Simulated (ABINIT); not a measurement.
# A GW chain in ABINIT: PbSe (Clausthalite), part 2 of 3

How does a plane-wave GW calculation on PbSe (Clausthalite) run from the first input to the gap?

ABINIT 10.8.3; PBE and many-body steps on it, plane waves. Known limits of the many-body steps: not at the basis limit; model gap, bands may invert with spin-orbit coupling; screening runs away on this mesh; no spin-orbit coupling; coarse k mesh.

So far. Step 2 (Ground state): The gap is direct, at (0.500, 0.000, 0.000).

**3. Bands along the symmetry lines**

Level of this step: DFT, PBE, plane waves, norm-conserving pseudopotentials (ABINIT).

The cheap functional maps the bands first; the places of the edges decide which points the dearer methods must see.

Contents of run.abi:

```
acell 3*1.0 Angstrom
rprim 
  -0.000000000000 3.060650000000 3.060650000000
  3.060650000000 -0.000000000000 3.060650000000
  3.060650000000 3.060650000000 -0.000000000000
ntypat 2
znucl 82 34
natom 2
typat 1 2
xred 
  0.000000000000 0.000000000000 0.000000000000
  0.500000000000 0.500000000000 0.500000000000
pp_dirpath "pseudos"
pseudos "Pb.upf, Se.upf"
ecut 48
iscf -2
irdden 1
kptopt 0
nkpt 50
kpt 
  0.00000000 0.00000000 0.00000000
  0.06250000 0.00000000 0.06250000
  0.12500000 0.00000000 0.12500000
  0.18750000 0.00000000 0.18750000
  0.25000000 0.00000000 0.25000000
  0.31250000 0.00000000 0.31250000
  0.37500000 0.00000000 0.37500000
  0.43750000 0.00000000 0.43750000
  0.50000000 0.00000000 0.50000000
  0.51562500 0.03125000 0.51562500
  0.53125000 0.06250000 0.53125000
  0.54687500 0.09375000 0.54687500
  0.56250000 0.12500000 0.56250000
  0.57812500 0.15625000 0.57812500
  0.59375000 0.18750000 0.59375000
  0.60937500 0.21875000 0.60937500
  0.62500000 0.25000000 0.62500000
  0.37500000 0.37500000 0.75000000
  0.32812500 0.32812500 0.65625000
  0.28125000 0.28125000 0.56250000
  0.23437500 0.23437500 0.46875000
  0.18750000 0.18750000 0.37500000
  0.14062500 0.14062500 0.28125000
  0.09375000 0.09375000 0.18750000
  0.04687500 0.04687500 0.09375000
  0.00000000 0.00000000 0.00000000
  0.06250000 0.06250000 0.06250000
  0.12500000 0.12500000 0.12500000
  0.18750000 0.18750000 0.18750000
  0.25000000 0.25000000 0.25000000
  0.31250000 0.31250000 0.31250000
  0.37500000 0.37500000 0.37500000
  0.43750000 0.43750000 0.43750000
  0.50000000 0.50000000 0.50000000
  0.50000000 0.46875000 0.53125000
  0.50000000 0.43750000 0.56250000
  0.50000000 0.40625000 0.59375000
  0.50000000 0.37500000 0.62500000
  0.50000000 0.34375000 0.65625000
  0.50000000 0.31250000 0.68750000
  0.50000000 0.28125000 0.71875000
  0.50000000 0.25000000 0.75000000
  0.50000000 0.21875000 0.71875000
  0.50000000 0.18750000 0.68750000
  0.50000000 0.15625000 0.65625000
  0.50000000 0.12500000 0.62500000
  0.50000000 0.09375000 0.59375000
  0.50000000 0.06250000 0.56250000
  0.50000000 0.03125000 0.53125000
  0.50000000 0.00000000 0.50000000
istwfk *1
nband 30
nbdbuf 2
tolwfr 1e-08
nstep 40
prtwf 0
prtvol 0
indata_prefix "in"
outdata_prefix "out"
tmpdata_prefix "tmp"
```

Started as:

```console
> OMP_NUM_THREADS=1 mpirun -n 8 abinit run.abi > log
```

Numbers of over 12 decimals in the logs are rounded to 6 here.

The log of the run:

```text
.Version 10.8.3 of ABINIT. v10.8.2 released Aug 2026.

 Symmetries : space group Fm -3 m (#225); Bravais cF (face-center cubic)
[... echo of the input left out ...]
== DATASET  1 ==================================================================
-   mpi_nproc: 8, omp_nthreads: 1 (-1 if OMP is not activated)

--- !DatasetInfo
iteration_state: {dtset: 1, }
dimensions: {natom: 2, nkpt: 50, mband: 30, nsppol: 1, nspinor: 1, nspden: 1, mpw: 6183, }
cutoff_energies: {ecut:  48.0, pawecutdg:  -1.0, }
electrons: {nelect:   4.60000000E+01, charge:   0.00000000E+00, occopt:   1.00000000E+00, tsmear:   1.00000000E-02, }

 Real(R)+Recip(G) space primitive vectors, cartesian coordinates (Bohr,Bohr^-1):
 R(1)=  0.0000000  5.7837903  5.7837903  G(1)= -0.0864485  0.0864485  0.0864485
 R(2)=  5.7837903  0.0000000  5.7837903  G(2)=  0.0864485 -0.0864485  0.0864485
 R(3)=  5.7837903  5.7837903  0.0000000  G(3)=  0.0864485  0.0864485 -0.0864485
 Unit cell volume ucvol=  3.8696136E+02 bohr^3
 Angles (23,13,12)=  6.00000000E+01  6.00000000E+01  6.00000000E+01 degrees

 getcut: wavevector=  0.0000  0.0000  0.0000  ngfft=  54  54  54
         ecut(hartree)=     48.000   => boxcut(ratio)=   2.11753

--- Pseudopotential description ------------------------------------------------
- Pb Generated using ONCVPSP code by D. R. Hamann
- 82.00000  22.00000  220131                  znucl, zion, pspdat
12 -101130 3 -1 1692                          pspcod,pspxc,lmax,lloc,mmax
     nproj     2     2     2     1
  pspatm : epsatm=   27.21822286
         --- l  ekb(1:nproj) -->
             0   15.655587    1.914583
             1    7.187683    1.168328
             2    3.424574    0.432546
             3    9.337611
 pspatm: atomic psp has been read  and splines computed

- Se Generated using ONCVPSP code by D. R. Hamann
- 34.00000  24.00000  171031                  znucl, zion, pspdat
12 -101130 2 -1 1214                          pspcod,pspxc,lmax,lloc,mmax
     nproj     2     2     2     0
  pspatm : epsatm=   25.39064422
         --- l  ekb(1:nproj) -->
[...]
pspatm: atomic psp has been read  and splines computed

--------------------------------------------------------------------------------

================================================================================
 prteigrs : about to open file out_EIG
 Non-SCF case, kpt    1 (  0.00000  0.00000  0.00000), residuals and eigenvalues=
  5.28E-09  2.94E-09  4.59E-09  7.13E-09  3.34E-09  3.19E-09  4.64E-09  8.17E-09
  1.59E-09  3.18E-09  3.20E-09  6.87E-09  5.31E-09  3.26E-09  2.69E-09  3.77E-09
  5.36E-09  6.29E-09  4.67E-09  9.21E-09  4.33E-09  4.77E-09  8.54E-09  4.72E-09
  4.73E-09  3.09E-09  7.56E-09  6.58E-09  4.01E-09  1.29E-04
 -7.3654E+00 -5.1410E+00 -5.1410E+00 -5.1410E+00 -4.8710E+00 -2.7281E+00
 -2.7281E+00 -2.7281E+00 -1.4721E+00 -1.4721E+00 -1.4720E+00 -1.4720E+00
[...]
Non-SCF case, kpt    2 (  0.06250  0.00000  0.06250), residuals and eigenvalues=
[...]
Non-SCF case, kpt    3 (  0.12500  0.00000  0.12500), residuals and eigenvalues=
[...]
Non-SCF case, kpt   49 (  0.50000  0.03125  0.53125), residuals and eigenvalues=
[...]
Non-SCF case, kpt   50 (  0.50000  0.00000  0.50000), residuals and eigenvalues=
[...]
--- !ResultsGS
iteration_state: {dtset: 1, }
comment   : Summary of ground state results
lattice_vectors:
- [ -0.0000000,   5.7837903,   5.7837903, ]
- [  5.7837903,  -0.0000000,   5.7837903, ]
- [  5.7837903,   5.7837903,  -0.0000000, ]
lattice_lengths: [   8.17951,    8.17951,    8.17951, ]
lattice_angles: [ 60.000,  60.000,  60.000, ] # degrees, (23, 13, 12)
lattice_volume:   3.8696136E+02
convergence: {deltae:  0.000E+00, res2:  0.000E+00, residm:  9.961E-09, diffor:  0.000E+00, }
etotal    :  -5.48090736E+02
entropy   :   0.00000000E+00
fermie    :   2.64444545E-01
cartesian_stress_tensor: null
pressure_GPa: null
xred      :
- [  0.0000E+00,   0.0000E+00,   0.0000E+00, Pb]
- [  5.0000E-01,   5.0000E-01,   5.0000E-01, Se]
cartesian_forces: null
force_length_stats: {min: null, max: null, mean: null, }

 Integrated electronic density in atomic spheres:
 ------------------------------------------------
 Atom  Sphere_radius  Integrated_density
[...]
================================================================================

 ----iterations are completed or convergence reached----

 Mean square residual over all n,k,spin=   46.666E-10; max=  99.608E-10
 reduced coordinates (array xred) for    2 atoms
       0.000000000000      0.000000000000      0.000000000000
       0.500000000000      0.500000000000      0.500000000000

 cartesian coordinates (angstrom) at end:
    1      0.000000     0.000000     0.000000
    2      3.060650     3.060650     3.060650
 length scales=  1.889726125908  1.889726125908  1.889726125908 bohr
              =  1.000000000000  1.000000000000  1.000000000000 angstroms
 prteigrs : about to open file out_EIG
 Eigenvalues (hartree) for nkpt=  50  k points:
 kpt#   1, nband= 30, wtk=  1.00000, kpt=  0.0000  0.0000  0.0000 (reduced coord)
[...]
kpt#   2, nband= 30, wtk=  1.00000, kpt=  0.0625  0.0000  0.0625 (reduced coord)
[...]
kpt#   3, nband= 30, wtk=  1.00000, kpt=  0.1250  0.0000  0.1250 (reduced coord)
[...]
kpt#  49, nband= 30, wtk=  1.00000, kpt=  0.5000  0.0313  0.5313 (reduced coord)
[...]
0.46507    0.47188    0.48588    0.68379    0.69676    0.71159
 kpt#  50, nband= 30, wtk=  1.00000, kpt=  0.5000  0.0000  0.5000 (reduced coord)
[...]
-1.47209   -1.47209   -1.47202   -1.47201   -1.47201   -0.35896   -0.35508   -0.35358
  -0.35278   -0.35278   -0.18255   -0.00689    0.08147    0.14569    0.14569    0.40055
   0.47069    0.47069    0.48669    0.68144    0.69270    0.73170

== END DATASET(S) ==============================================================
================================================================================

 -outvars: echo values of variables after computation  --------
            nband          30
             nkpt          50
          spgroup         225
 [... the other variables as echoed above ...]

 Calculation completed.
```

Run time: 51 s. Hardware: 8 MPI ranks of Arm Neoverse N1, shared host; peak memory 0.7 GiB.

This step gave:

```
gap                        : 0.2961 eV
k of the valence top       : 0.5, 0.5, 0.5
k of the conduction bottom : 0.5, 0.5, 0.5
least direct gap           : 0.2961 eV
```

The gap is 0.296 eV, as in the run before at this level.

The electronic bands at the labelled points (eV, zero at the top of the highest filled band):

```
    point  band 20  band 21  band 22  band 23  band 24  band 25  band 26  band 27
        Γ    -6.31    -1.88    -1.88    -1.88     4.71     4.71     4.71     6.53
  halfway    -7.38    -2.60    -2.60    -1.63     2.40     4.56     4.76     4.76
        X    -7.38    -4.98    -3.23    -3.23     3.70     5.61     5.61     6.05
  halfway    -7.60    -4.87    -3.10    -2.99     3.86     5.10     5.33     5.88
        U    -8.04    -4.57    -2.72    -2.39     3.40     4.02     5.44     5.84
jump to K    -8.04    -4.57    -2.72    -2.39     3.40     4.02     5.44     5.84
  halfway    -7.80    -2.89    -1.38    -0.43     1.26     2.18     4.21     7.16
        Γ    -6.31    -1.88    -1.88    -1.88     4.71     4.71     4.71     6.53
  halfway    -7.57    -1.72    -1.72    -1.05     2.17     2.92     2.92     6.54
        L    -8.80    -1.47    -1.47     0.00     0.30     1.70     1.70     8.55
  halfway    -8.47    -3.25    -2.87    -0.82     1.40     3.43     4.11     7.63
        W    -8.02    -4.23    -4.23    -0.79     1.89     4.95     4.95     7.74
  halfway    -7.73    -4.77    -3.56    -2.24     3.83     4.12     5.72     6.14
        X    -7.38    -4.98    -3.23    -3.23     3.70     5.61     5.61     6.05
```

The electronic bands as a text plot (rows in eV, shown from -8.0 to 6.3 only):

```
    6.0 | +          ++++ +                                  ++++
    5.4 |  ++     +++++++++                                ++   +
    4.8 |++++++++++    ++  +++       ++++              ++++++  +
    4.2 | +     +++      ++   ++++++++  +++           ++     ++
    3.6 |       ++ ++++++++        ++    +++         ++      + ++
    3.0 |                  +       ++      ++       ++
    2.4 |  ++ ++           +++  +++         +++     +       +
    1.8 |    +              ++++ ++          +++++++   +++++
    1.2 |                     +++              +     ++
    0.6 |                                       + +++
    0.0 |                                       *+**
   -0.6 |                     *****          ***    *******
   -1.1 |  ***              **  *  **      **              **
   -1.7 |**   **           ***** ********************
   -2.3 |  *****         ***     ****               **       **
   -2.9 |       ***********     *                    **        **
   -3.5 |                   ****                      **     ****
   -4.1 |         *        *                            *****
   -4.7 |          ********                                 *****
   -5.3 |
   -5.9 |
   -6.5 |****                        ******
   -7.1 |    ***     *           ****      *
   -7.7 |       ***** ****      *           *              ******
         Γ           X  U|K            Γ         L        W     X
```

**4. Empty states on the mesh, 4×4×4 mesh, 167 bands**

The sums over transitions need many empty states on a uniform mesh; this step solves for them.

Contents of run.abi:

```
acell 3*1.0 Angstrom
rprim 
  -0.000000000000 3.060650000000 3.060650000000
  3.060650000000 -0.000000000000 3.060650000000
  3.060650000000 3.060650000000 -0.000000000000
ntypat 2
znucl 82 34
natom 2
typat 1 2
xred 
  0.000000000000 0.000000000000 0.000000000000
  0.500000000000 0.500000000000 0.500000000000
pp_dirpath "pseudos"
pseudos "Pb.upf, Se.upf"
ecut 48
ngkpt 4 4 4
nshiftk 1
shiftk 0 0 0
kptopt 1
chksymbreak 0
iscf -2
irdden 1
istwfk *1
nband 167
nbdbuf 14
tolwfr 1e-09
nstep 60
prtvol 0
indata_prefix "in"
outdata_prefix "out"
tmpdata_prefix "tmp"
```

The log of the run:

```text
.Version 10.8.3 of ABINIT. v10.8.2 released Aug 2026.

 Symmetries : space group Fm -3 m (#225); Bravais cF (face-center cubic)
[... echo of the input left out ...]
== DATASET  1 ==================================================================
-   mpi_nproc: 8, omp_nthreads: 1 (-1 if OMP is not activated)

--- !DatasetInfo
iteration_state: {dtset: 1, }
dimensions: {natom: 2, nkpt: 8, mband: 167, nsppol: 1, nspinor: 1, nspden: 1, mpw: 6183, }
cutoff_energies: {ecut:  48.0, pawecutdg:  -1.0, }
electrons: {nelect:   4.60000000E+01, charge:   0.00000000E+00, occopt:   1.00000000E+00, tsmear:   1.00000000E-02, }

 Real(R)+Recip(G) space primitive vectors, cartesian coordinates (Bohr,Bohr^-1):
 R(1)=  0.0000000  5.7837903  5.7837903  G(1)= -0.0864485  0.0864485  0.0864485
 R(2)=  5.7837903  0.0000000  5.7837903  G(2)=  0.0864485 -0.0864485  0.0864485
 R(3)=  5.7837903  5.7837903  0.0000000  G(3)=  0.0864485  0.0864485 -0.0864485
 Unit cell volume ucvol=  3.8696136E+02 bohr^3
 Angles (23,13,12)=  6.00000000E+01  6.00000000E+01  6.00000000E+01 degrees

 getcut: wavevector=  0.0000  0.0000  0.0000  ngfft=  54  54  54
         ecut(hartree)=     48.000   => boxcut(ratio)=   2.11753

--- Pseudopotential description ------------------------------------------------
- Pb Generated using ONCVPSP code by D. R. Hamann
- 82.00000  22.00000  220131                  znucl, zion, pspdat
12 -101130 3 -1 1692                          pspcod,pspxc,lmax,lloc,mmax
     nproj     2     2     2     1
  pspatm : epsatm=   27.21822286
         --- l  ekb(1:nproj) -->
             0   15.655587    1.914583
             1    7.187683    1.168328
             2    3.424574    0.432546
             3    9.337611
 pspatm: atomic psp has been read  and splines computed

- Se Generated using ONCVPSP code by D. R. Hamann
- 34.00000  24.00000  171031                  znucl, zion, pspdat
12 -101130 2 -1 1214                          pspcod,pspxc,lmax,lloc,mmax
     nproj     2     2     2     0
  pspatm : epsatm=   25.39064422
         --- l  ekb(1:nproj) -->
[...]
pspatm: atomic psp has been read  and splines computed

--------------------------------------------------------------------------------

================================================================================
 prteigrs : about to open file out_EIG
 Non-SCF case, kpt    1 (  0.00000  0.00000  0.00000), residuals and eigenvalues=
  6.84E-10  9.76E-11  9.93E-11  9.38E-11  5.48E-10  1.71E-10  2.35E-10  1.83E-10
  2.42E-10  5.91E-10  3.78E-10  3.15E-10  5.15E-10  5.61E-10  3.49E-10  4.78E-10
  1.24E-10  1.07E-10  3.09E-10  5.00E-10  3.92E-10  1.62E-10  3.11E-10  2.33E-10
[...]
1.74E-09  3.68E-08  1.08E-07  3.73E-07  1.10E-06  1.01E-04  3.45E-04
 -7.3654E+00 -5.1410E+00 -5.1410E+00 -5.1410E+00 -4.8710E+00 -2.7281E+00
 -2.7281E+00 -2.7281E+00 -1.4721E+00 -1.4721E+00 -1.4720E+00 -1.4720E+00
 -1.4720E+00 -3.5442E-01 -3.5442E-01 -3.5442E-01 -3.5427E-01 -3.5427E-01
[...]
3.4891E+00  3.5515E+00  3.5515E+00  3.5515E+00  3.5537E+00  3.5895E+00
  3.5895E+00  3.5895E+00  3.6434E+00  3.6477E+00  3.6477E+00  3.6477E+00
  3.7192E+00  3.7192E+00  3.7192E+00  3.8098E+00  3.8104E+00
 prteigrs : prtvol=0 or 1, do not print more k-points.

--- !ResultsGS
iteration_state: {dtset: 1, }
comment   : Summary of ground state results
lattice_vectors:
- [ -0.0000000,   5.7837903,   5.7837903, ]
- [  5.7837903,  -0.0000000,   5.7837903, ]
- [  5.7837903,   5.7837903,  -0.0000000, ]
lattice_lengths: [   8.17951,    8.17951,    8.17951, ]
lattice_angles: [ 60.000,  60.000,  60.000, ] # degrees, (23, 13, 12)
lattice_volume:   3.8696136E+02
convergence: {deltae:  0.000E+00, res2:  0.000E+00, residm:  9.954E-10, diffor:  0.000E+00, }
etotal    :  -5.48090736E+02
entropy   :   0.00000000E+00
fermie    :   2.64444545E-01
cartesian_stress_tensor: null
pressure_GPa: null
xred      :
- [  0.0000E+00,   0.0000E+00,   0.0000E+00, Pb]
- [  5.0000E-01,   5.0000E-01,   5.0000E-01, Se]
cartesian_forces: null
force_length_stats: {min: null, max: null, mean: null, }

 Integrated electronic density in atomic spheres:
 ------------------------------------------------
 Atom  Sphere_radius  Integrated_density
[...]
================================================================================

 ----iterations are completed or convergence reached----

 Mean square residual over all n,k,spin=   38.745E-11; max=  99.537E-11
 reduced coordinates (array xred) for    2 atoms
       0.000000000000      0.000000000000      0.000000000000
       0.500000000000      0.500000000000      0.500000000000

 cartesian coordinates (angstrom) at end:
    1      0.000000     0.000000     0.000000
    2      3.060650     3.060650     3.060650
 length scales=  1.889726125908  1.889726125908  1.889726125908 bohr
              =  1.000000000000  1.000000000000  1.000000000000 angstroms
 prteigrs : about to open file out_EIG
 Eigenvalues (hartree) for nkpt=   8  k points:
 kpt#   1, nband=167, wtk=  0.01563, kpt=  0.0000  0.0000  0.0000 (reduced coord)
[...]
3.42566    3.42566    3.45468    3.45469    3.45469    3.48906    3.48906    3.55154
   3.55154    3.55154    3.55374    3.58952    3.58952    3.58952    3.64336    3.64766
   3.64766    3.64766    3.71922    3.71922    3.71922    3.80979    3.81038
 prteigrs : prtvol=0 or 1, do not print more k-points.

== END DATASET(S) ==============================================================
================================================================================

 -outvars: echo values of variables after computation  --------
            nband         167
             nkpt           8
          spgroup         225
 [... the other variables as echoed above ...]

 Calculation completed.
```

Wall time 71 s (8 MPI ranks); peak memory 0.79 GiB.

This step gave:

```yaml
gap: 0.2961 eV
k_of_the_valence_top: 0.5, 0, 0
k_of_the_conduction_bottom: 0.5, 0, 0
least_direct_gap: 0.2961 eV
k_points_computed: 8
lowest_point_of_the_top_converged_band_above_the_valence_top: 89.4465 eV
```

On this mesh the gap is 0.296 eV.

[end of part 2 of 3]

[Paths, hosts, dates, memory and timing lines, banners, echoed tables and standing remarks are left out of the program output.]

[Logs are printed without paths, hosts, clocks, repeated set-up lines and the standing remarks that a program may print on its own settings, such as how far it seeks lower states.]

[Runs of the session that timed out or met a known fault of the program may be left out.]

[Hosts, paths, dates, database ids (printed as entryN), source tags and the programs' standing remarks are cut or masked in the printed files.]

[G0W0 gaps are taken among the corrected bands and points alone; a level outside them can change the order at an edge.]

[Where the unnamed code stands beside ABINIT at settings called matched, ABINIT's density can come from a denser mesh and the files from another edition; pairs whose starting gaps differed by over 0.03 eV were left out, so agreement reads better than it is.]
